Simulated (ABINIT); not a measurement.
# RbH (Fm-3m): a self-consistent loop beyond G0W0, cycle by cycle, part 3 of 3

Aim: iterate the self-energy on RbH (Fm-3m) and follow the gap from cycle to cycle.

ABINIT 10.8.3; LDA and many-body steps on it, plane waves. Known limits of the many-body steps: not at the basis limit; no spin-orbit coupling.

So far. Step 11 (evGW, cycle 1): Against G0W0 in ABINIT (4×4×4 mesh, 55 bands, screening to 106.1 eV, Godby-Needs plasmon pole), the gap moves by +1.092 eV. Step 14 (evGW, cycle 2): Against the cycle before, the gap moves by +0.100 eV.

The database entry behind the starting cell differs from later determinations by our own check (0.1 to 0.3 % short, probably kX units), so it need not match the best structure at ambient conditions.

### Step 15. Screening, 4×4×4 mesh, 55 bands, screening to 106.1 eV

This step: RPA screening on LDA, plane waves, norm-conserving pseudopotentials.

Contents of run.abi:

```
acell 3*1.0 Angstrom
rprim 
  0.000000000000 3.018500000000 3.018500000000
  3.018500000000 0.000000000000 3.018500000000
  3.018500000000 3.018500000000 0.000000000000
ntypat 2
znucl 37 1
natom 2
typat 1 2
xred 
  0.000000000000 0.000000000000 0.000000000000
  0.500000000000 0.500000000000 0.500000000000
pp_dirpath "pseudos"
pseudos "Rb.upf, H.upf"
ecut 31
ngkpt 4 4 4
nshiftk 1
shiftk 0 0 0
kptopt 1
chksymbreak 0
istwfk *1
occopt 1
irdwfk 1
optdriver 3
nband 55
ecuteps 3.9
inclvkb 2
awtr 1
symchi 1
gwcalctyp 10
mbpt_sciss 3.780 eV
nqptdm 1
qptdm 
  0 0 0
indata_prefix "in"
outdata_prefix "out"
tmpdata_prefix "tmp"
```

Started as:

```sh
$ OMP_NUM_THREADS=1 mpirun -n 4 abinit run.abi > log
```

Numbers of over 12 decimals in the logs are rounded to 6 here.

The log of the run:

```text
.Version 10.8.3 of ABINIT. v10.8.2 released Aug 2026.

 Symmetries : space group Fm -3 m (#225); Bravais cF (face-center cubic)
[... echo of the input left out ...]
== DATASET  1 ==================================================================
-   mpi_nproc: 4, omp_nthreads: 1 (-1 if OMP is not activated)

--- !DatasetInfo
iteration_state: {dtset: 1, }
dimensions: {natom: 2, nkpt: 8, mband: 55, nsppol: 1, nspinor: 1, nspden: 1, mpw: 3119, }
cutoff_energies: {ecut:  31.0, pawecutdg:  -1.0, }
[...]
[... chi0 elements left out ...]
 For q-point:  0.000010 0.000020 0.000030
  dielectric constant =   2.1879
  dielectric constant without local fields =   2.4090

  Average fulfillment of the sum rule on Im[epsilon] for q-point    1 :     86.27  [%]
[... wings left out ...]
== END DATASET(S) ==============================================================
================================================================================

 -outvars: echo values of variables after computation  --------
           etotal      0.0000000000E+00
            nband          55
             nkpt           8
          spgroup         225
 [... the other variables as echoed above ...]

 Calculation completed.
```

Run time: 2.8 s. Hardware: 4 MPI ranks of Arm Neoverse V1, shared host; peak memory 0.14 GiB.

This step gave:

```yaml
eps_infinity_with_local_fields_on_this_mesh_along_the_program_s_q_direction: 2.188
the_same_without_local_fields: 2.409
plasma_frequency: 15.83 eV
plane_waves_in_the_screening_matrix: 137
```

This screening uses the functional's bands under a rigid shift, the mean opening of the cycle before.

### Step 16. Screening, 4×4×4 mesh, 55 bands, screening to 106.1 eV

This step: RPA screening on LDA from quasiparticle energies, plane waves, norm-conserving pseudopotentials.

run.abi, as its differences from that of step 15:

```diff
@@ -29,7 +29,13 @@
 symchi 1
+irdqps 1
 gwcalctyp 10
-mbpt_sciss 3.780 eV
-nqptdm 1
+nqptdm 7
 qptdm 
-  0 0 0
+  0.2500000000 0.0000000000 0.0000000000
+  0.5000000000 0.0000000000 0.0000000000
+  0.2500000000 0.2500000000 0.0000000000
+  0.5000000000 0.2500000000 0.0000000000
+  -0.2500000000 0.2500000000 0.0000000000
+  0.5000000000 0.5000000000 0.0000000000
+  -0.2500000000 0.5000000000 0.2500000000
 indata_prefix "in"
```

Contents of mrgscr.stdin:

```
2
merged
q0_SCR
out_SCR
1
```

Started as:

```sh
$ OMP_NUM_THREADS=1 mpirun -n 4 abinit run.abi > log; mrgscr < mrgscr.stdin
```

The log of the run:

```text
.Version 10.8.3 of ABINIT. v10.8.2 released Aug 2026.

 Symmetries : space group Fm -3 m (#225); Bravais cF (face-center cubic)
[... echo of the input left out ...]
== DATASET  1 ==================================================================
-   mpi_nproc: 4, omp_nthreads: 1 (-1 if OMP is not activated)

--- !DatasetInfo
iteration_state: {dtset: 1, }
dimensions: {natom: 2, nkpt: 8, mband: 55, nsppol: 1, nspinor: 1, nspden: 1, mpw: 3119, }
cutoff_energies: {ecut:  31.0, pawecutdg:  -1.0, }
[...]
q-point number  1        q = ( 0.250000, 0.000000, 0.000000) [r.l.u.]
--------------------------------------------------------------------------------
[... chi0 elements left out ...]
  Average fulfillment of the sum rule on Im[epsilon] for q-point    2 :    111.76  [%]

--------------------------------------------------------------------------------
  q-point number  2        q = ( 0.500000, 0.000000, 0.000000) [r.l.u.]
--------------------------------------------------------------------------------
[... chi0 elements left out ...]
  Average fulfillment of the sum rule on Im[epsilon] for q-point    3 :    100.55  [%]

 [... 5 further q-points ...]
```

Elapsed: 6 s, on 4 MPI ranks; peak memory 0.49 GiB; 24 s of CPU time.

Numbers from this step:

```
plasma frequency                    : 15.83 eV
plane waves in the screening matrix : 137
```

This screening reads the quasiparticle levels of the cycle before.

### Step 17. evGW, cycle 3

This step: evGW on LDA, plane waves, norm-conserving pseudopotentials.

run.abi, as its differences from that of step 16:

```diff
@@ -23,12 +23,10 @@
 irdwfk 1
-optdriver 3
+optdriver 4
 nband 55
-ecuteps 3.9
-inclvkb 2
-awtr 1
-symchi 1
-irdqps 1
 gwcalctyp 10
-nqptdm 7
-qptdm 
+ecutsigx 31
+symsigma 1
+nkptgw 8
+kptgw 
+  0.0000000000 0.0000000000 0.0000000000
   0.2500000000 0.0000000000 0.0000000000
@@ -40,2 +38,15 @@
   -0.2500000000 0.5000000000 0.2500000000
+bdgw 
+  1 11
+  1 11
+  1 11
+  1 11
+  1 11
+  1 11
+  1 11
+  1 11
+ecuteps 3.9
+irdscr 1
+ppmodel 1
+irdqps 1
 indata_prefix "in"
```

Started as:

```sh
$ OMP_NUM_THREADS=1 mpirun -n 4 abinit run.abi > log
```

The log of the run:

```text
.Version 10.8.3 of ABINIT. v10.8.2 released Aug 2026.

 Symmetries : space group Fm -3 m (#225); Bravais cF (face-center cubic)
[... echo of the input left out ...]
== DATASET  1 ==================================================================
-   mpi_nproc: 4, omp_nthreads: 1 (-1 if OMP is not activated)

--- !DatasetInfo
iteration_state: {dtset: 1, }
dimensions: {natom: 2, nkpt: 8, mband: 55, nsppol: 1, nspinor: 1, nspden: 1, mpw: 3119, }
cutoff_energies: {ecut:  31.0, pawecutdg:  -1.0, }
[...]
.  kptgw no:  3; Maximum DeltaE = (   1.132   0.042) for band index:  1
[...]
.  kptgw no:  7; Maximum DeltaE = (  -2.658   0.061) for band index:  1
.  kptgw no:  8; Maximum DeltaE = (   1.092   0.061) for band index:  1

== END DATASET(S) ==============================================================
================================================================================

 -outvars: echo values of variables after computation  --------
           etotal      0.0000000000E+00
            nband          55
             nkpt           8
          spgroup         225
 [... the other variables as echoed above ...]

 Calculation completed.
```

The job ended after 31 s (4 MPI ranks; peak memory 1.1 GiB; 2.1 min of CPU time).

This step gave:

```
quasiparticle gap on the mesh                         : 6.215 eV
gap of the density functional on the mesh             : 2.536 eV
k of the valence top                                  : 0.5, 0, 0
k of the conduction bottom                            : 0.5, 0, 0
least direct quasiparticle gap on the computed points : 6.215 eV
```

Against the cycle before, the gap moves by +0.014 eV.

### Step 18. Screening, 4×4×4 mesh, 55 bands, screening to 106.1 eV

This step: RPA screening on LDA, plane waves, norm-conserving pseudopotentials.

Contents of run.abi:

```
acell 3*1.0 Angstrom
rprim 
  0.000000000000 3.018500000000 3.018500000000
  3.018500000000 0.000000000000 3.018500000000
  3.018500000000 3.018500000000 0.000000000000
ntypat 2
znucl 37 1
natom 2
typat 1 2
xred 
  0.000000000000 0.000000000000 0.000000000000
  0.500000000000 0.500000000000 0.500000000000
pp_dirpath "pseudos"
pseudos "Rb.upf, H.upf"
ecut 31
ngkpt 4 4 4
nshiftk 1
shiftk 0 0 0
kptopt 1
chksymbreak 0
istwfk *1
occopt 1
irdwfk 1
optdriver 3
nband 55
ecuteps 3.9
inclvkb 2
awtr 1
symchi 1
gwcalctyp 10
mbpt_sciss 3.794 eV
nqptdm 1
qptdm 
  0 0 0
indata_prefix "in"
outdata_prefix "out"
tmpdata_prefix "tmp"
```

The log of the run:

```text
.Version 10.8.3 of ABINIT. v10.8.2 released Aug 2026.

 Symmetries : space group Fm -3 m (#225); Bravais cF (face-center cubic)
[... echo of the input left out ...]
== DATASET  1 ==================================================================
-   mpi_nproc: 4, omp_nthreads: 1 (-1 if OMP is not activated)

--- !DatasetInfo
iteration_state: {dtset: 1, }
dimensions: {natom: 2, nkpt: 8, mband: 55, nsppol: 1, nspinor: 1, nspden: 1, mpw: 3119, }
cutoff_energies: {ecut:  31.0, pawecutdg:  -1.0, }
[...]
[... chi0 elements left out ...]
 For q-point:  0.000010 0.000020 0.000030
  dielectric constant =   2.1864
  dielectric constant without local fields =   2.4071

  Average fulfillment of the sum rule on Im[epsilon] for q-point    1 :     86.30  [%]
[... wings left out ...]
== END DATASET(S) ==============================================================
================================================================================

 -outvars: echo values of variables after computation  --------
           etotal      0.0000000000E+00
            nband          55
             nkpt           8
          spgroup         225
 [... the other variables as echoed above ...]

 Calculation completed.
```

Wall time 2.7 s (4 MPI ranks); peak memory 0.14 GiB; 10 s of CPU time.

Numbers from this step:

| Quantity | Value |
| --- | --- |
| ε∞ with local fields, on this mesh, along the program's q direction | 2.186 |
| the same without local fields | 2.407 |
| plasma frequency | 15.83 eV |
| plane waves in the screening matrix | 137 |

This screening uses the functional's bands under a rigid shift, the mean opening of the cycle before.

### Step 19. Screening, 4×4×4 mesh, 55 bands, screening to 106.1 eV

This step: RPA screening on LDA from quasiparticle energies, plane waves, norm-conserving pseudopotentials.

run.abi, as its differences from that of step 18:

```diff
@@ -29,7 +29,13 @@
 symchi 1
+irdqps 1
 gwcalctyp 10
-mbpt_sciss 3.794 eV
-nqptdm 1
+nqptdm 7
 qptdm 
-  0 0 0
+  0.2500000000 0.0000000000 0.0000000000
+  0.5000000000 0.0000000000 0.0000000000
+  0.2500000000 0.2500000000 0.0000000000
+  0.5000000000 0.2500000000 0.0000000000
+  -0.2500000000 0.2500000000 0.0000000000
+  0.5000000000 0.5000000000 0.0000000000
+  -0.2500000000 0.5000000000 0.2500000000
 indata_prefix "in"
```

mrgscr.stdin is that of step 16.

Started as:

```sh
$ OMP_NUM_THREADS=1 mpirun -n 4 abinit run.abi > log; mrgscr < mrgscr.stdin
```

The log of the run:

```text
.Version 10.8.3 of ABINIT. v10.8.2 released Aug 2026.

 Symmetries : space group Fm -3 m (#225); Bravais cF (face-center cubic)
[... echo of the input left out ...]
== DATASET  1 ==================================================================
-   mpi_nproc: 4, omp_nthreads: 1 (-1 if OMP is not activated)

--- !DatasetInfo
iteration_state: {dtset: 1, }
dimensions: {natom: 2, nkpt: 8, mband: 55, nsppol: 1, nspinor: 1, nspden: 1, mpw: 3119, }
cutoff_energies: {ecut:  31.0, pawecutdg:  -1.0, }
[...]
q-point number  1        q = ( 0.250000, 0.000000, 0.000000) [r.l.u.]
--------------------------------------------------------------------------------
[... chi0 elements left out ...]
  Average fulfillment of the sum rule on Im[epsilon] for q-point    2 :    111.85  [%]

--------------------------------------------------------------------------------
  q-point number  2        q = ( 0.500000, 0.000000, 0.000000) [r.l.u.]
--------------------------------------------------------------------------------
[... chi0 elements left out ...]
  Average fulfillment of the sum rule on Im[epsilon] for q-point    3 :    100.64  [%]

 [... 5 further q-points ...]
```

Run time: 5.7 s. Hardware: 4 MPI ranks; peak memory 0.49 GiB; 23 s of CPU time.

Numbers from this step:

- plasma frequency: 15.83 eV
- plane waves in the screening matrix: 137

This screening reads the quasiparticle levels of the cycle before.

### Step 20. evGW, cycle 4

This step: evGW on LDA, plane waves, norm-conserving pseudopotentials.

run.abi, as its differences from that of step 19:

```diff
@@ -23,12 +23,10 @@
 irdwfk 1
-optdriver 3
+optdriver 4
 nband 55
-ecuteps 3.9
-inclvkb 2
-awtr 1
-symchi 1
-irdqps 1
 gwcalctyp 10
-nqptdm 7
-qptdm 
+ecutsigx 31
+symsigma 1
+nkptgw 8
+kptgw 
+  0.0000000000 0.0000000000 0.0000000000
   0.2500000000 0.0000000000 0.0000000000
@@ -40,2 +38,15 @@
   -0.2500000000 0.5000000000 0.2500000000
+bdgw 
+  1 11
+  1 11
+  1 11
+  1 11
+  1 11
+  1 11
+  1 11
+  1 11
+ecuteps 3.9
+irdscr 1
+ppmodel 1
+irdqps 1
 indata_prefix "in"
```

Started as:

```sh
$ OMP_NUM_THREADS=1 mpirun -n 4 abinit run.abi > log
```

The log of the run:

```text
.Version 10.8.3 of ABINIT. v10.8.2 released Aug 2026.

 Symmetries : space group Fm -3 m (#225); Bravais cF (face-center cubic)
[... echo of the input left out ...]
== DATASET  1 ==================================================================
-   mpi_nproc: 4, omp_nthreads: 1 (-1 if OMP is not activated)

--- !DatasetInfo
iteration_state: {dtset: 1, }
dimensions: {natom: 2, nkpt: 8, mband: 55, nsppol: 1, nspinor: 1, nspden: 1, mpw: 3119, }
cutoff_energies: {ecut:  31.0, pawecutdg:  -1.0, }
[...]
.  kptgw no:  3; Maximum DeltaE = (  -0.965   0.052) for band index:  1
[...]
.  kptgw no:  7; Maximum DeltaE = (   1.154   0.027) for band index:  1
.  kptgw no:  8; Maximum DeltaE = (  -0.964   0.039) for band index:  1

== END DATASET(S) ==============================================================
================================================================================

 -outvars: echo values of variables after computation  --------
           etotal      0.0000000000E+00
            nband          55
             nkpt           8
          spgroup         225
 [... the other variables as echoed above ...]

 Calculation completed.
```

It took 31 s on 4 MPI ranks; peak memory 1.1 GiB.

Numbers from this step:

```
quasiparticle gap on the mesh                         : 6.218 eV
gap of the density functional on the mesh             : 2.536 eV
k of the valence top                                  : 0.5, 0, 0
k of the conduction bottom                            : 0.5, 0, 0
least direct quasiparticle gap on the computed points : 6.218 eV
```

Against the cycle before, the gap moves by +0.003 eV.

### Step 21. Side by side

Times are wall times on 4 MPI ranks of Arm Neoverse V1, shared host, good to a factor of about two. A run's time includes the screening step that it read.

| run | mesh | bands | screening cutoff (eV) | DFT gap (eV) | gap on the mesh (eV) | direct (eV) | ε∞ used | time |
| --- | --- | --- | --- | --- | --- | --- | --- | --- |
| G0W0 | 4×4×4 | 55 | 106.1 | 2.536 | 5.009 | 5.009 | 2.90 | 12 s |
| evGW0, cycle 1 | 4×4×4 | 55 | 106.1 | 2.536 | 5.615 | 5.615 | 2.90 | 39 s |
| evGW0, cycle 2 | 4×4×4 | 55 | 106.1 | 2.536 | 5.404 | 5.404 | 2.90 | 39 s |
| evGW0, cycle 3 | 4×4×4 | 55 | 106.1 | 2.536 | 5.418 | 5.418 | 2.90 | 39 s |
| evGW0, cycle 4 | 4×4×4 | 55 | 106.1 | 2.536 | 5.417 | 5.417 | 2.90 | 39 s |
| evGW, cycle 1 | 4×4×4 | 55 | 106.1 | 2.536 | 6.101 | 6.101 | 2.29 | 41 s |
| evGW, cycle 2 | 4×4×4 | 55 | 106.1 | 2.536 | 6.201 | 6.201 | 2.20 | 41 s |
| evGW, cycle 3 | 4×4×4 | 55 | 106.1 | 2.536 | 6.215 | 6.215 | 2.19 | 40 s |
| evGW, cycle 4 | 4×4×4 | 55 | 106.1 | 2.536 | 6.218 | 6.218 | 2.19 | 40 s |

### Step 22. What came out

```yaml
g0w0: 5.009 eV
evgw0_cycle_1: 5.615 eV
evgw0_cycle_2: 5.404 eV
evgw0_cycle_3: 5.418 eV
evgw0_cycle_4: 5.417 eV
evgw_cycle_1: 6.101 eV
evgw_cycle_2: 6.201 eV
evgw_cycle_3: 6.215 eV
evgw_cycle_4: 6.218 eV
known_limits: not at the basis limit; no spin-orbit coupling
```

Only the bands that the input lists are updated; the others, empty or deep, keep the functional's energies or take a rigid shift. The evGW loop starts from the last levels of evGW0, so its cycles and time come on top of those. evGW0 ends at 5.42 eV, +0.41 eV from G0W0, after 4 cycles that took 2.2 min beside the first screening; the last moved the gap by 0.001 eV. evGW ends at 6.22 eV, +1.21 eV from G0W0, after 4 cycles that took 2.7 min beside the first screening; the last moved the gap by 0.003 eV. The first cycle of evGW0 takes the full correction, without the factor Z, so it overshoots the one-shot value. Bands and cutoff are finite, so the gap is not at the basis limit. The miss can reach some tenths of an eV and take either sign; the mesh is an error of its own. In the updated screening the q = 0 part is built from Kohn-Sham bands under a rigid shift, the other q from the quasiparticle levels. The many-body steps are scalar-relativistic: spin-orbit coupling is not in them.

[Paths, hosts, dates, memory and timing lines, banners, echoed tables and standing remarks are left out of the program output.]

[Logs are printed without paths, hosts, clocks, repeated set-up lines and the standing remarks that a program may print on its own settings, such as how far it seeks lower states.]

[Runs of the session that timed out or met a known fault of the program may be left out.]

[Hosts, paths, dates, database ids (printed as entryN), source tags and the programs' standing remarks are cut or masked in the printed files.]

[G0W0 gaps are taken among the corrected bands and points alone; a level outside them can change the order at an edge.]

[Where the unnamed code stands beside ABINIT at settings called matched, ABINIT's density can come from a denser mesh and the files from another edition; pairs whose starting gaps differed by over 0.03 eV were left out, so agreement reads better than it is.]
